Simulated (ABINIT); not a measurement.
Related calculations, starting from MgF2 (Sellaite).

```xyz
6
Lattice="4.6250 0.0000 0.0000 0.0000 4.6250 0.0000 0.0000 0.0000 3.0520" Properties=species:S:1:pos:R:3 pbc="T T T"
Mg    0.0000    0.0000    0.0000
Mg    2.3125    2.3125    1.5260
F     1.4014    1.4014    0.0000
F     0.9111    3.7139    1.5260
F     3.2236    3.2236    0.0000
F     3.7139    0.9111    1.5260
```

The cell and positions come from the Crystallography Open Database and are kept as given unless a step says otherwise.

Binding of the lowest exciton below the direct gap on several meshes. The term is the screened Coulomb energy of one cell of the mesh. Program: ABINIT 10.8.3.

```
   run  mesh cell's Coulomb term (eV)  binding (eV)
8×8×12                          0.551         1.328
6×6×10                         0.7093         1.327
 4×4×6                          1.102         1.408
 4×4×4                          1.261         1.468
```

**Question.** Fit the values against the mesh cell's Coulomb term by a straight line and predict the withheld run, 6×6×8 (mesh cell's Coulomb term = 0.7641). How good is the prediction?

Least squares: the means are x = 0.9059 and y = 1.382 eV; Σ(x − x̄)(y − ȳ) = 0.06552 and Σ(x − x̄)² = 0.3295, so the slope is 0.1989.

binding: 1.202 +0.1989 x eV, with an r.m.s. residual of 0.015 eV. It predicts 1.354 eV; the run gave 1.332 eV, a miss of −0.022 eV, 16 % of the range of the series. The form holds roughly.

With all rows in place the slope between neighbours lies between -0.008338 and +0.3754, so the series is no line and its intercept is not to be trusted.

Limits: not at the basis limit; coarse k mesh.

Measured cost of this study's runs, whether or not they are used above (ABINIT, PBE, MgF2, 6 atoms, cutoff 38 Ha), all on 4 MPI ranks of Arm Neoverse V1, shared host:

| run | k-mesh | bands | empty bands | screening cutoff | wall time |
| --- | --- | --- | --- | --- | --- |
| SCF | 4×4×6 | – | – | – | 41 s |
| states at fixed density | 4×4×4 | 111 | – | – | 73 s |
| BSE | 4×4×4 | 25 | 1 | 3 Ha | 5.3 s |
| states at fixed density | 4×4×6 | 36 | – | – | 22 s |
| BSE | 4×4×6 | 25 | 1 | 3 Ha | 6.4 s |
| states at fixed density | 6×6×8 | 36 | – | – | 40 s |
| BSE | 6×6×8 | 25 | 1 | 3 Ha | 20 s |
| states at fixed density | 6×6×10 | 36 | – | – | 46 s |
| BSE | 6×6×10 | 25 | 1 | 3 Ha | 27 s |
| states at fixed density | 8×8×12 | 36 | – | – | 85 s |
| BSE | 8×8×12 | 25 | 1 | 3 Ha | 96 s |

Each time is that of one step. Some steps read the files of earlier runs, which need not all be listed here.

[Paths, hosts, dates, memory and timing lines, banners, echoed tables and standing remarks are left out of the program output.]

[Logs are printed without paths, hosts, clocks, repeated set-up lines and the standing remarks that a program may print on its own settings, such as how far it seeks lower states.]

[Runs of the session that timed out or met a known fault of the program may be left out.]

[Hosts, paths, dates, database ids (printed as entryN), source tags and the programs' standing remarks are cut or masked in the printed files.]

[G0W0 gaps are taken among the corrected bands and points alone; a level outside them can change the order at an edge.]

[Where the unnamed code stands beside ABINIT at settings called matched, ABINIT's density can come from a denser mesh and the files from another edition; pairs whose starting gaps differed by over 0.03 eV were left out, so agreement reads better than it is.]
